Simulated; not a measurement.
# EuO: parallel and opposed starts

Does EuO prefer parallel or opposed moments?

Main program and level: unnamed code; PBEsol with U = 6 eV on Eu f; plane-wave spin-polarised DFT, collinear, default PAW files, self-consistent single point.

### 1. The structure

Symmetry: Fm-3m, No. 225, cubic system. The conventional cell has a = 5.144 Å, b = 5.144 Å, c = 5.144 Å, α = 90.00°, β = 90.00°, γ = 90.00°. Nearest to Eu lie 6 O at 2.57 Å. O has 6 Eu at 2.57 Å nearest. Farther neighbours and most contacts between anions are not listed.

### 2. Run 1 (ferro +)

A self-consistent run from these starting moments shows which magnetic state they lead to.

All moments start parallel, the simplest order.

Contents of input.yaml:

```yaml
crystal:
  lattice:
    - [0.0, 2.57195, 2.57195]
    - [2.57195, 0.0, 2.57195]
    - [2.57195, 2.57195, 0.0]
  atoms:
    - { symbol: Eu, position: [0.0, 0.0, 0.0], spin: 7.0 }
    - { symbol: O, position: [0.5, 0.5, 0.5] }
magnetization:
  spin_polarized: true
kpoints:
  mp_grid: { grid: [10, 10, 10] }
hamiltonian:
  xc: pbesol
  hubbard: { sites: [{ species: Eu, l: f, u_eff: 6.0 }] }
scf:
  occupations: { method: fermi_dirac, width: 0.1 }
  lower_state_search: "off"
checkpoint:
  write: ground.run
  compress: false
  write_wavefunctions: false
  write_every: 100000
```

On the command line:

```sh
dft run input.yaml --threads 4 --pin off --max-ram 8192MiB --backend cpu --events-out ev --progress --plain --runs-dir out
```

Numbers of over 12 decimals in the logs are rounded to 6 here.

The log of the run:

```text
Eu: projections on atomic orbitals take those of the free atom [Kr 4d10] 4f7 5s2 5p6 5d0 6s2, of charge +0.00 (hamiltonian.pseudopotentials.projection_atoms); the dataset's partial waves leave at most 1.0e-3 of an orbital's norm unspanned inside its sphere
O: projections on atomic orbitals take those of the free atom [He] 2s2 2p4, of charge +0.00 (hamiltonian.pseudopotentials.projection_atoms); the dataset's partial waves leave at most 1.9e-8 of an orbital's norm unspanned inside its sphere
Engine: dft, x86_64-unknown-linux-gnu
Pseudopotentials: kind: paw
Pseudopotential: Eu, paw, valence charge 17, recommended cutoff 420 eV (normal), Eu.paw
Pseudopotential: O, paw, valence charge 6, recommended cutoff 420 eV (normal), O.paw
Functional definition: PBEsol
  exchange = pbesol_x
  correlation = pbesol_c
Crystal: 2 atoms, lattice volume = 34.027 Å³
Basis set: ecut = 420 eV, 645 PW (Γ)
Bands: 19, of which v1, the nominal top of the filled ones, is band 12 counted from 1 (11 counted from 0)
Symmetry: 48 space group operations
Space group: Fm-3m (ITA 225), of the structure as read, at distance tolerance 3.2e-5 Å
Magnetic group: BNS 225.116 (UNI 1618), of the structure as read, at distance tolerance 3.2e-5 Å
k-points: 47 of 1000
Non-local potential: Eu, projectors of the file, l = 0: 3, l = 1: 2, l = 2: 2, l = 3: 3
Non-local potential: O, projectors of the file, l = 0: 2, l = 1: 2, l = 2: 1
PAW form: soft (Blöchl's): semilocal exchange-correlation on the pseudo side does not see the compensation charge
PAW frozen core: Eu, regenerated for the run's functional, and the local potential with it (the file was generated under x = pbe(κ = 0.804, μ = 0.219515), c = pbe(β = 0.066725))
PAW frozen core: O, regenerated for the run's functional, and the local potential with it (the file was generated under x = pbe(κ = 0.804, μ = 0.219515), c = pbe(β = 0.066725))
PAW one-centre angular grid: Eu, 590 points (default); XC on 64 Gauss nodes
PAW one-centre angular grid: O, 110 points (default); XC on 64 Gauss nodes
Initial density: superposition of atomic densities (chi_scale 0.1, normalization cell)
Starting moments: Σ|m| = 7 μB on 1 of 2 sites
Initial wavefunctions: pseudopotential atomic-orbital guess
Functional: x = pbesol(κ = 0.804, μ = 0.123457), c = pbesol(β = 0.046)
SCF iter   1: F=—  HF=-9226.939271 eV  |F-HF|=—  |Δ(HF+E_count)|=         —  Δρ=3.47e-1 (↑3.47e-1 ↓2.73e-1)  dr2=6.24e0  dr2_m=2.90e1  M=7.000 μB ∫|m|=7.216 μB  β_m=1.00  ethr=3.10e-3  ⟨swp⟩=5.2  Hψ=7260  notcnv=0
preconditioner: auto → none  [insulator: Δε(μ)=1.670 eV  Ē_g=14.776 eV  σ=0.100 eV  W_gap=1.00  n_scr=14 (ndim 8)  ℏωp=29.2 eV  f_vac=0.000  D(μ)=0.00/eV (n_scr^D=0)  ε∞_Penn≈4.9]
SCF iter   2: F=—  HF=-9219.503478 eV  |F-HF|=—  |Δ(HF+E_count)|=    7.44e0  Δρ=4.90e-2 (↑4.90e-2 ↓3.07e-2)  dr2=3.75e-1  dr2_m=3.51e-1  M=7.000 μB ∫|m|=7.230 μB  β_m=1.00  ethr=3.10e-3  ⟨swp⟩=3.0  Hψ=5109  notcnv=0  defer=94
SCF iter   3: F=—  HF=-9222.052915 eV  |F-HF|=—  |Δ(HF+E_count)|=    2.55e0  Δρ=1.70e-2 (↑1.70e-2 ↓1.07e-2)  dr2=1.36e-1  dr2_m=1.34e-2  M=7.000 μB ∫|m|=7.212 μB  β_m=1.00  ethr=1.63e-3  ⟨swp⟩=3.2  Hψ=3823  notcnv=0  defer=98
SCF iter   4: F=—  HF=-9225.200701 eV  |F-HF|=—  |Δ(HF+E_count)|=    3.15e0  Δρ=7.30e-3 (↑7.06e-3 ↓7.30e-3)  dr2=1.31e-2  dr2_m=9.28e-3  M=7.000 μB ∫|m|=7.213 μB  β_m=0.30  ethr=5.90e-4  ⟨swp⟩=3.0  Hψ=3918  notcnv=0  defer=100
Mixer restart at iter 4: flushing history
spin-set hold released at iteration 4 (site moments contracting): the magnetisation degrees of freedom join the quasi-Newton model from the next iteration; the mixer history was flushed
SCF iter   5: F=—  HF=-9226.685368 eV  |F-HF|=—  |Δ(HF+E_count)|=    1.48e0  Δρ=8.24e-3 (↑4.64e-3 ↓8.24e-3)  dr2=1.38e-2  dr2_m=8.93e-3  M=7.000 μB ∫|m|=7.208 μB  β_m=0.65  ethr=5.71e-5  ⟨swp⟩=2.5  Hψ=3782  notcnv=0  defer=104
SCF iter   6: F=—  HF=-9228.033315 eV  |F-HF|=—  |Δ(HF+E_count)|=    1.35e0  Δρ=2.13e-2 (↑2.13e-2 ↓5.34e-3)  dr2=1.44e-1  dr2_m=3.22e-2  M=7.000 μB ∫|m|=7.207 μB  β_m=0.48  ethr=5.71e-5  ⟨swp⟩=4.4  Hψ=5472  notcnv=0  defer=135
SCF iter   7: F=—  HF=-9227.984951 eV  |F-HF|=—  |Δ(HF+E_count)|=   4.84e-2  Δρ=3.36e-3 (↑3.36e-3 ↓2.42e-3)  dr2=3.60e-4  dr2_m=2.55e-3  M=7.000 μB ∫|m|=7.205 μB  β_m=0.65  ethr=5.71e-5  ⟨swp⟩=3.0  Hψ=4247  notcnv=0  defer=133
SCF iter   8: F=—  HF=-9227.987673 eV  |F-HF|=—  |Δ(HF+E_count)|=   2.72e-3  Δρ=1.28e-3 (↑1.28e-3 ↓9.41e-4)  dr2=2.49e-4  dr2_m=3.36e-4  M=7.000 μB ∫|m|=7.206 μB  β_m=0.75  ethr=1.57e-6  ⟨swp⟩=2.4  Hψ=2902  notcnv=0  defer=126
SCF iter   9: F=—  HF=-9227.988088 eV  |F-HF|=—  |Δ(HF+E_count)|=   4.15e-4  Δρ=1.21e-3 (↑1.21e-3 ↓1.04e-3)  dr2=1.65e-3  dr2_m=5.14e-6  M=7.000 μB ∫|m|=7.209 μB  β_m=0.50  ethr=1.08e-6  ⟨swp⟩=2.7  Hψ=3210  notcnv=0  defer=126
SCF iter  10: F=—  HF=-9227.987729 eV  |F-HF|=—  |Δ(HF+E_count)|=   3.58e-4  Δρ=1.22e-4 (↑6.69e-5 ↓1.22e-4)  dr2=8.56e-7  dr2_m=2.53e-6  M=7.000 μB ∫|m|=7.208 μB  β_m=0.68  ethr=1.08e-6  ⟨swp⟩=2.4  Hψ=2815  notcnv=0  defer=126
SCF iter  11: F=—  HF=-9227.987731 eV  |F-HF|=—  |Δ(HF+E_count)|=   1.68e-6  Δρ=2.31e-5 (↑2.31e-5 ↓1.49e-5)  dr2=8.88e-8  dr2_m=8.71e-8  M=7.000 μB ∫|m|=7.208 μB  β_m=0.84  ethr=4.35e-10  ⟨swp⟩=7.0  Hψ=10030  notcnv=0
SCF iter  12: F=-9227.987731 eV  HF=-9227.987731 eV  |F-HF|=6.92e-9  |Δ(HF+E_count)|=   6.59e-8  Δρ=9.60e-6 (↑9.60e-6 ↓6.03e-6)  dr2=5.75e-9  dr2_m=1.82e-8  M=7.000 μB ∫|m|=7.208 μB  ethr=3.86e-10  ⟨swp⟩=1.4  Hψ=4834  notcnv=0
SCF 1 converged in 12 iterations: F = -9227.987731 eV  dr2 = 5.75e-9
  greatest PAW one-centre occupation: 1.000 electrons in one spin orbital (limit 2), on the Eu atom at site 0 (counted from 0), in its partial waves of l = 0
SCF converged after 12 iterations
Magnetization: 7.0000 μB (15.0000 up, 8.0000 down)
Absolute magnetization: 7.2083 μB (∫|ρ↑−ρ↓|, with the PAW one-centre terms)
Spin contamination: 0.0144 ħ² per cell (⟨S²⟩ above its minimum at these occupations)
Per-site moments (μB) at R_I (Å): [(6.746468, 1.060929), (-0.089912, 1.060929)]
Free energy (F): -9227.987731 eV
Harris-Foulkes:  -9227.987731 eV  (|F-HF|=6.92e-9)
Internal energy: -9227.985381 eV  (E = F + TS)
E sigma→0 (E₀):  -9227.986556 eV
Entropy (-TS):   -0.002350 eV (-1.175 meV/atom)
Fermi energy:    12.759085 eV
--- Per-component energies (eV) ---
  E_band       = 50.065907
  E_kinetic    = 526.915833
  E_local      = -1967.351368  (includes V_loc(G=0)·N_el)
  E_nonlocal   = 529.294807
  E_hartree    = 771.024130
  E_xc         = -249.665407
  E_vxc        = -297.069109  (∫ρ·V_xc dr)
  E_hubbard    = 0.238579  (on-site DFT+U / exact-exchange correction)
  E_vhub       = -20.404352  (the Hubbard potential's part of the band-sum identity)
  E_paw        = -6442.271558  (= ΣΔE_a)
  E_vpaw       = -263.374042  (= ΣTr[D̂ρ^β])
  E_aug_tail   = 0.002400  (compensation charges beyond the density's cutoff)
  E_ewald      = -2396.794917
  E_core_change = 0.622119  (= ΣΔE_core)
  E_smearing   = -0.002350  (= −TS)
  E_closure    = 0.000000  (closes the sum)
  Σ components = -9227.987731   (vs F -9227.987731, Δ=0.00e0)
Occupation matrices written to <dir>
```

It took 1.6 s on 4 threads of AMD EPYC 7R43, shared host; peak memory 0.39 GiB.

Reading the cycles: dr2 is the Hartree energy of the density residual (eV), the measure of convergence; HF is the Harris–Foulkes estimate of the energy, which meets the free energy F at convergence.

Site moment by atom:

```csv
atom,site moment (μB)
Eu1,6.75
O2,-0.09
```

The run ends ferromagnetic, with moments up to 6.75 μB.

### 3. Order 2, typed as antiferro q=(0,1/2,1/2) +−

Wavevectors q are in fractions of the reciprocal vectors of the first cell as typed.

Now an order with opposed moments, at the same cutoff and smearing.

The cell is doubled to 4 atoms to hold this order.

input.yaml, the sections that differ from step 2:

```yaml
crystal:
  lattice:
    - [0.0, 2.57195, 2.57195]
    - [5.1439, 0.0, 5.1439]
    - [5.1439, 2.57195, 2.57195]
  atoms:
    - { symbol: Eu, position: [0.0, 0.0, 0.0], spin: 7.0 }
    - { symbol: Eu, position: [0.0, 0.5, 0.0], spin: -7.0 }
    - { symbol: O, position: [0.5, 0.0, 0.5] }
    - { symbol: O, position: [0.5, 0.5, 0.5] }
kpoints:
  mp_grid: { grid: [10, 5, 10] }
# magnetization, hamiltonian, scf, checkpoint: as in step 2
```

The log of the run:

```text
[...]
Crystal: 4 atoms, lattice volume = 68.053 Å³
Basis set: ecut = 420 eV, 1297 PW (Γ)
Bands: 36, of which v1, the nominal top of the filled ones, is band 23 counted from 1 (22 counted from 0)
Symmetry: 16 space group operations
[...]
k-points: 63 of 500
[...]
Starting moments: Σ|m| = 14 μB on 2 of 4 sites
Starting magnetic order: antiferromagnet; a translation exchanges its spin sublattices: spin-degenerate at every k-point
[...]
SCF iter   1: F=—  HF=-18454.220328 eV  |F-HF|=—  |Δ(HF+E_count)|=         —  Δρ=3.13e-1 (↑3.13e-1 ↓3.13e-1)  dr2=1.26e1  dr2_m=5.84e1  M=0.000 μB ∫|m|=14.134 μB  β_m=1.00  ethr=3.10e-3  ⟨swp⟩=5.0  Hψ=8220  notcnv=0  defer=12
[...]
spin=Collinear: Resta preconditioning applied to the charge; magnetization (m = ρ↑ − ρ↓) channel mixes plain (no charge-response kernel on spin).
SCF iter   2: F=—  HF=-18438.770596 eV  |F-HF|=—  |Δ(HF+E_count)|=    1.54e1  Δρ=4.81e-2 (↑4.81e-2 ↓4.81e-2)  dr2=2.46e0  dr2_m=9.43e-1  M=0.000 μB ∫|m|=14.085 μB  β_m=1.00  ethr=3.10e-3  ⟨swp⟩=3.1  Hψ=6378  notcnv=0  defer=436
[...]
SCF iter  15: F=-18455.926369 eV  HF=-18455.926369 eV  |F-HF|=2.96e-9  |Δ(HF+E_count)|=   4.47e-6  Δρ=5.78e-6 (↑5.78e-6 ↓5.78e-6)  dr2=1.76e-8  dr2_m=1.43e-8  M=0.000 μB ∫|m|=14.029 μB  ethr=2.17e-10  ⟨swp⟩=14.1  Hψ=14183  notcnv=0
SCF 1 converged in 15 iterations: F = -18455.926369 eV  dr2 = 1.76e-8
[...]
SCF converged after 15 iterations
Magnetization: 0.0000 μB (23.0000 up, 23.0000 down)
Absolute magnetization: 14.0306 μB (∫|ρ↑−ρ↓|, with the PAW one-centre terms)
[...]
Per-site moments (μB) at R_I (Å): [(6.733260, 1.060929), (-6.733260, 1.060929), (0.030361, 1.060929), (-0.030361, 1.060929)]
Free energy (F): -18455.926369 eV
[...]
Internal energy: -18455.924706 eV  (E = F + TS)
E sigma→0 (E₀):  -18455.925537 eV
Entropy (-TS):   -0.001663 eV (-0.416 meV/atom)
Fermi energy:    12.845842 eV
[...]
Occupation matrices written to <dir>
```

Run time: 4.1 s. Hardware: 4 threads; peak memory 0.64 GiB; 14 s of CPU time.

Site moment by atom:

```csv
atom,site moment (μB)
Eu1,6.73
Eu2,-6.73
O3,0.03
O4,-0.03
```

The run ends antiferromagnetic, with moments up to 6.73 μB, 12.3 meV an atom above the first run in free energy.

### 4. Order 3, typed as antiferro q=(0,0,1/2) +−

The density is converged from the given moments; the state reached depends on that start.

This order needs a doubled cell of 4 atoms.

This run holds the same structure in another cell (b 7.275 → 3.637 Å, c 6.300 → 7.275 Å, α 30.0 → 60.0°, β 54.7 → 60.0°).

input.yaml, the sections that differ from step 3:

```yaml
crystal:
  lattice:
    - [0.0, 2.57195, 2.57195]
    - [2.57195, 0.0, 2.57195]
    - [5.1439, 5.1439, 0.0]
  atoms:
    - { symbol: Eu, position: [0.0, 0.0, 0.0], spin: 7.0 }
    - { symbol: Eu, position: [0.0, 0.0, 0.5], spin: -7.0 }
    - { symbol: O, position: [0.5, 0.5, 0.25] }
    - { symbol: O, position: [0.5, 0.5, 0.75] }
kpoints:
  mp_grid: { grid: [10, 10, 5] }
# magnetization, hamiltonian, scf, checkpoint: as in step 3
```

The log of the run:

```text
[...]
Crystal: 4 atoms, lattice volume = 68.053 Å³
Basis set: ecut = 420 eV, 1297 PW (Γ)
Bands: 36, of which v1, the nominal top of the filled ones, is band 23 counted from 1 (22 counted from 0)
Symmetry: 12 space group operations
[...]
k-points: 58 of 500
[...]
Starting moments: Σ|m| = 14 μB on 2 of 4 sites
[...]
Per-site moments (μB) at R_I (Å): [(6.738314, 1.060929), (-6.738314, 1.060929), (3.2768656303265326e-16, 1.060929), (-4.1882675246780164e-16, 1.060929)]
Free energy (F): -18455.929444 eV
[...]
Internal energy: -18455.927976 eV  (E = F + TS)
E sigma→0 (E₀):  -18455.928710 eV
Entropy (-TS):   -0.001468 eV (-0.367 meV/atom)
Fermi energy:    12.828104 eV
[...]
Occupation matrices written to <dir>
[key lines of the parts left out:]
SCF converged after 15 iterations
Magnetization: 0.0000 μB (23.0000 up, 23.0000 down)
```

Wall time 4 s (4 threads); peak memory 0.59 GiB; 14 s of CPU time.

Site moment by atom:

```csv
atom,site moment (μB)
Eu1,6.74
Eu2,-6.74
O3,0.00
O4,0.00
```

The run ends antiferromagnetic, with moments up to 6.74 μB, 11.5 meV an atom above the first run in free energy.

### 5. Ranking

Lowest of the starts tried; no proof of the ground state. Ranking, by row:

```csv
typed order,final state,order kept,energy over the lowest (meV an atom),energy (meV a magnetic atom),largest moment (μB),net moment (μB a cell),atoms
ferro +,ferromagnetic,yes,0,0,6.746,7,2
"antiferro q=(0,0,1/2) +-",antiferromagnetic,yes,11.51,23.01,6.738,0,4
"antiferro q=(0,1/2,1/2) +-",antiferromagnetic,yes,12.27,24.55,6.733,0,4
```

### 6. Do the couplings give these energies?

Couplings from a run on the lowest state (constrained moments), the nearest shells, then any above a tenth of the largest J:

```csv
pair,distance (Å),mean J (meV),range within the shell (meV)
Eu–Eu,3.64,1.52,0
Eu–Eu,5.14,0.389,0
Eu–Eu,6.30,0.0183,0
Eu–Eu,7.27,0.0153,0
Eu–Eu,8.13,0.0155,0
Eu–Eu,8.91,3.6e-4,0
Eu–Eu,9.62,0.00141,0
Eu–Eu,10.29,0.00494,0
```

With E = −Σ J e·e over ordered pairs, summed pair by pair out to 10.91 Å, the orders cost (meV a magnetic atom):

```csv
typed order,self-consistent,from the couplings
ferro +,0.0,0.0
"antiferro q=(0,0,1/2) +-",23.0,23.8
"antiferro q=(0,1/2,1/2) +-",24.5,25.5
```

### 7. Summary of results

* lowest state found: ferromagnetic (typed ferro +)
* largest site moment in that state: 6.75 μB
* net moment a cell in that state: 7 μB
* next state: antiferromagnetic, 23.0 meV a magnetic atom higher

In words: Of the runs that finished, the ferromagnetic state from the start «ferro +» lies lowest, with moments up to 6.75 μB, 23 meV a magnetic atom below the next, an antiferromagnetic state. The moments on Eu change by no more than 1 % between the orders, so they keep their size. The couplings rank the orders as the self-consistent runs do; the largest miss is 0.969 meV, on an order at 24.5 meV.

To bear in mind: Only 3 distinct collinear end states were compared; further patterns, canted and longer-period orders are not in the ranking. The cell is a database entry; whether it is the phase that this substance takes at low temperature was not checked, so the results belong to this structure alone. The program's own search for lower states was off in the run that this rests on. The 4f shell is half filled, so it carries no orbital moment to first order.

[Logs and program files are shortened in this print: banners, set-up blocks, solver, clock and traceback lines can be left out without a mark of their own.]

[Logs are printed without paths, hosts, clocks, repeated set-up lines and the standing remarks that a program may print on its own settings, such as how far it seeks lower states.]

[Hosts, paths, dates, database ids (printed as entryN), source tags and the programs' standing remarks are cut or masked in the printed files.]

[Where a cell is said to come from a database of computed structures, the database is the Materials Project.]
